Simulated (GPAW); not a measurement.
# Cost against accuracy in the optics of WS2 (Tungstenite), part 2 of 2

Aim: to see which settings the spectrum of WS2 (Tungstenite) depends on, and what each costs. The cell comes from an older database entry, whose edges can differ from later determinations, mostly by under a per cent.

GPAW 26.7.0; DFT, PBE, plane-wave PAW (GPAW data sets), scalar-relativistic, RPA, optical limit.

So far, electronic dielectric constant ε∞, mean over x, y and z (by symmetry where fewer were run): step 4 (dielectric function, RPA) 10.0.

The database entry behind the starting cell differs from later determinations by our own check (an axis about 1.4 % long against later determinations), so it need not match the best structure at ambient conditions.

## (8) Fewer bands

How many empty bands does the window need?

This step: DFT, PBE, plane-wave PAW (GPAW data sets), scalar-relativistic, RPA, optical limit (GPAW 26.7.0).

File df.py:

```python
from gpaw.response.df import DielectricFunction

df = DielectricFunction('full.gpw', frequencies={'type': 'nonlinear', 'domega0': 0.03, 'omega2': 8},
                        ecut=30,
                        eta=0.1,
                        nbands=38,
                        txt='df.txt')
for direction in ['x']:
    df.get_dielectric_function(xc='RPA', direction=direction, filename=f'df_{direction}.csv')
```

Launch:

```
OMP_NUM_THREADS=1 python df.py
```

Numbers of over 12 decimals in the logs are rounded to 6 here.

Output:

```text
Using integrator: PointIntegrator
NonLinearFrequencyDescriptor(from 0.000 to 83.625 eV, 524 points)
Nonperiodic BCs:  [False False False]
Using integrator: PointIntegrator
NonLinearFrequencyDescriptor(from 0.000 to 83.625 eV, 524 points)
Nonperiodic BCs:  [False False False]

Calculating chi0 body with:
    Ground state adapter containing:
    Number of spins: 1
    Number of kpoints: 864
    Number of irreducible kpoints: 100
    Number of completely occupied states: 26
    Number of partially occupied states: 26

    Linear response parametrization:
    q_c: [0.0, 0.0, 0.0]
[...]
Calculating chi0 optical extensions with:
    Ground state adapter containing:
    Number of spins: 1
    Number of kpoints: 864
    Number of irreducible kpoints: 100
    Number of completely occupied states: 26
    Number of partially occupied states: 26

    Linear response parametrization:
    Number of frequency points: 524
    Planewave cutoff: 30.0
    Number of bands: 38
    Number of planewaves: 53
    Broadening (eta): 0.1
Integrating chi0 head and wings.

Symmetries of q_c:
    Direct symmetries (Uq -> q): 12
    Indirect symmetries (TUq -> q): 0
In total 12 allowed symmetries.

100 groups of equivalent kpoints. 88.425926% reduction.

Integral kind: spectral function wings
```

Elapsed: 46 s, on 1 thread of Arm Neoverse N1, shared host; peak memory 0.31 GiB.

Numbers from this step:

```
electronic dielectric constant ε∞ along x : 11.95
main peak of Im epsilon, first axis       : 2.996 eV
```

The runs together. Table of Im ε by photon energy; read off at these points:

```csv
photon energy (eV),base run,fewer bands
0.00,0,0
0.50,0.0996,0.0985
1.00,0.257,0.254
1.50,0.852,0.838
1.84,4.18,4.11
2.00,2.67,2.63
2.50,13.4,13.2
3.00,16.5,16.4
3.50,15.1,15.2
4.00,11.4,11.4
4.50,12.4,12.3
4.65,14.0,14.0
5.00,11.7,11.7
5.50,7.89,7.93
6.00,9.11,9.22
6.50,7.59,7.74
7.00,6.28,6.62
7.50,5.73,6.02
8.00,3.85,-
8.50,4.03,-
9.00,3.25,-
9.50,3.78,-
10.00,3.22,-
10.50,2.96,-
11.00,3.22,-
11.50,3.15,-
12.00,2.92,-
12.50,2.33,-
13.00,2.08,-
13.50,2.05,-
14.00,1.64,-
14.50,1.84,-
15.00,1.39,-
15.50,1.37,-
16.00,1.22,-
16.50,1.01,-
17.00,0.798,-
17.50,0.769,-
```

ε∞ along x goes from 12.5 to 11.9 and the main peak hardly moves (2.993 to 2.996 eV), at about the same cost with the bands' step included (this step alone took 46 s, against 1.7 min). The two runs hold different numbers of directions, so their times don't compare closely.

## (9) Coarser mesh, 6×6×6

The spectrum is a sum over the zone, so the mesh is the first thing to converge.

This step: DFT, PBE, plane-wave PAW (GPAW data sets), scalar-relativistic, bands at fixed density (GPAW 26.7.0).

File nscf.py:

```python
from ase.dft.bandgap import bandgap
from gpaw import GPAW, FermiDirac

calc = GPAW('gs.gpw').fixed_density(kpts={'size': (6, 6, 6), 'gamma': True}, nbands=69, convergence={'bands': 63},
                                    occupations=FermiDirac(0.001), txt='nscf.txt')
print('gap (eV)', bandgap(calc, output=None)[0])
print('direct gap (eV)', bandgap(calc, direct=True, output=None)[0])
print('top band over the Fermi level (eV)', min(calc.get_eigenvalues(kpt=k)[62] for k in range(len(calc.get_ibz_k_points()))) - calc.get_fermi_level())
calc.write('full.gpw', mode='all')
```

Launch:

```
OMP_NUM_THREADS=1 python nscf.py
```

Output:

```text
Diagonalizing LCAO Hamiltonian
Converting LCAO to pw mode
convergence criteria:
- Maximum integral of absolute [eigenst]ate change: 4e-08 eV^2 / valence electron
maximum number of iterations: 150

SCF iterations
|iter     |      energy | eigst |  dens |
|iter:   1||             | +2.93 |       |
|iter:   2||             | +1.77 |       |
|iter:   3||             | +0.75 |       |
[...]
|iter:  18||             | -7.00 |       |
|iter:  19||             | -7.21 |       |
|iter:  20||             | -7.45c|       |
SCF steps: 20
  __  _  _
 | _ |_)|_||  |
 |__||  | ||/\| - 26.7.0

Versions:
  Python: 3.12.14
  ASE:    3.29.0
  Numpy:  2.5.5
  Scipy:  1.18.1
  Libxc:  7.0.0

Input parameters:
  mode=PW(ecut=450.000000),
  convergence={'bands': 63},
  gpts=array([16, 16, 63]),
  kpts=MonkhorstPack(size=(6, 6, 6), gamma=True),
  maxiter=150,
  nbands=69,
  occupations=Occupations(name='fermi-dirac', width=0.001, fixmagmom=False),
  parallel={},
  xc=XC(name='PBE')

--- standard output ---
gap (eV) 1.045007
direct gap (eV) 1.736556
top band over the Fermi level (eV) 17.646766
```

Elapsed: 4.3 min, on 1 thread; peak memory 0.28 GiB.

Against step 3 (now k-mesh 6×6×6), the gap on the k-mesh stays at 1.05 eV.

## (10) Dielectric function on the coarser mesh, 6×6×6

A change of the response mesh tests the sum over the zone.

This step: DFT, PBE, plane-wave PAW (GPAW data sets), scalar-relativistic, RPA, optical limit (GPAW 26.7.0).

Changes to df.py since step 8:

```diff
@@ -5,3 +5,3 @@
                         eta=0.1,
-                        nbands=38,
+                        nbands=63,
                         txt='df.txt')
```

Launch:

```
OMP_NUM_THREADS=1 python df.py
```

Output:

```text
Using integrator: PointIntegrator
NonLinearFrequencyDescriptor(from 0.000 to 97.120 eV, 538 points)
Nonperiodic BCs:  [False False False]
Using integrator: PointIntegrator
NonLinearFrequencyDescriptor(from 0.000 to 97.120 eV, 538 points)
Nonperiodic BCs:  [False False False]

Calculating chi0 body with:
    Ground state adapter containing:
    Number of spins: 1
    Number of kpoints: 216
    Number of irreducible kpoints: 34
    Number of completely occupied states: 26
    Number of partially occupied states: 26

    Linear response parametrization:
    q_c: [0.0, 0.0, 0.0]
[...]
Calculating chi0 optical extensions with:
    Ground state adapter containing:
    Number of spins: 1
    Number of kpoints: 216
    Number of irreducible kpoints: 34
    Number of completely occupied states: 26
    Number of partially occupied states: 26

    Linear response parametrization:
    Number of frequency points: 538
    Planewave cutoff: 30.0
    Number of bands: 63
    Number of planewaves: 53
    Broadening (eta): 0.1
Integrating chi0 head and wings.

Symmetries of q_c:
    Direct symmetries (Uq -> q): 12
    Indirect symmetries (TUq -> q): 0
In total 12 allowed symmetries.

34 groups of equivalent kpoints. 84.259259% reduction.

Integral kind: spectral function wings
```

It took 35 s on 1 thread; peak memory 0.3 GiB.

Numbers from this step:

```
electronic dielectric constant ε∞ along x : 13.17
```

The sum runs over mesh points 0.38 Å⁻¹ apart with no interpolation, so peaks are partly noise of the mesh, and static values can be far off.

The Im ε has structure finer than the step of the table below, so its rows give means over 0.5 eV, whole bins alone (the curve runs from 0 to 17.6 eV). Peaks (eV: height): base run 2.98: 16.6, 4.65: 14.0; dielectric function on the coarser mesh, 6×6×6 1.84: 14.3, 3.10: 17.4, 3.81: 17.2, 5.17: 10.3, 5.97: 13.2.

The runs together. Im ε against photon energy; means over each step:

```csv
photon energy (eV),base run,"dielectric function on the coarser mesh, 6×6×6"
0.5,0.102,0.140
1.0,0.268,0.425
1.5,1.21,3.24
2.0,3.39,7.91
2.5,11.5,7.19
3.0,15.7,16.1
3.5,14.9,12.7
4.0,12.1,15.2
4.5,12.6,12.8
5.0,11.4,9.52
5.5,8.68,7.41
6.0,8.77,11.2
6.5,7.54,8.20
7.0,6.30,6.11
7.5,5.57,4.29
8.0,4.03,4.20
8.5,4.00,4.75
9.0,3.50,3.03
9.5,3.78,4.09
10.0,3.24,2.75
10.5,2.98,2.90
11.0,3.27,3.73
11.5,3.26,3.07
12.0,2.85,2.39
12.5,2.31,2.60
13.0,2.13,2.18
13.5,2.02,2.30
14.0,1.68,1.77
14.5,1.78,1.54
15.0,1.41,1.39
15.5,1.32,1.40
16.0,1.21,1.30
16.5,1.03,0.894
17.0,0.816,0.806
```

ε∞ along x goes from 12.5 to 13.2, in 34 % of the base run's time with the bands' step included (this step alone took 35 s, against 1.7 min). The two runs hold different numbers of directions, so their times don't compare closely.

## (11) Runs side by side

Times include the step that made the bands; memory is that of the last step alone.

Times are for 1 thread of Arm Neoverse N1, shared host. The runs compared:

```csv
no.,run,electronic dielectric constant ε∞ along x,time,memory (GiB)
1,"dielectric function, RPA",12.45,14 min,0.32
2,ALDA kernel,12.89,14 min,0.66
3,tetrahedron sum,13.20,15 min,0.32
4,bootstrap kernel with scissors of 1 eV,11.07,14 min,0.32
5,fewer bands,11.95,13 min,0.31
6,"dielectric function on the coarser mesh, 6×6×6 (k not converged)",13.17,4.9 min,0.3
```

## (12) Outcome

```json
{"electronic dielectric constant ε∞, mean over x, y and z (by symmetry where fewer were run) (RPA)": "10.0", "main peak of Im epsilon, first axis": "2.99 eV"}
```

In words: ε∞ moves most in “bootstrap kernel with scissors of 1 eV, E ∥ x” (-11 %), “tetrahedron sum, E ∥ x” (+6 %) and “dielectric function on the coarser mesh, 6×6×6, E ∥ x” (+6 %). On the mesh the gap is 1.05 eV and the least direct gap 1.74 eV, so on this mesh the band edges lie at different points. Across the runs of step 11 the electronic dielectric constant ε∞ along x runs from 11.1 (bootstrap kernel with scissors of 1 eV) to 13.2 (tetrahedron sum), while the wall time spans a factor of 3.0. In the base spectrum excitons and phonon-assisted transitions are missing; PBE gaps are as a rule too small, which pulls the onset down and ε∞ up. Long-range and bootstrap kernels model the attraction of electron and hole only roughly. Spin-orbit coupling is left out although heavy atoms are present. The sum runs over mesh points, so small or evenly spaced maxima can still be ripples of the mesh. The curves end at 18 eV, about where the summed bands run out. In this version of GPAW the matrix elements of the optical limit are incomplete, which can lower ε − 1 by up to a tenth where first-row anions or d states rule, and shift it by more in d metals.

[Machine, clock and banner lines and Python warnings are left out of the logs.]

[Logs are printed without paths, hosts, clocks, repeated set-up lines and the standing remarks that a program may print on its own settings, such as how far it seeks lower states.]

[Hosts, paths, dates, database ids (printed as entryN), source tags and the programs' standing remarks are cut or masked in the printed files.]
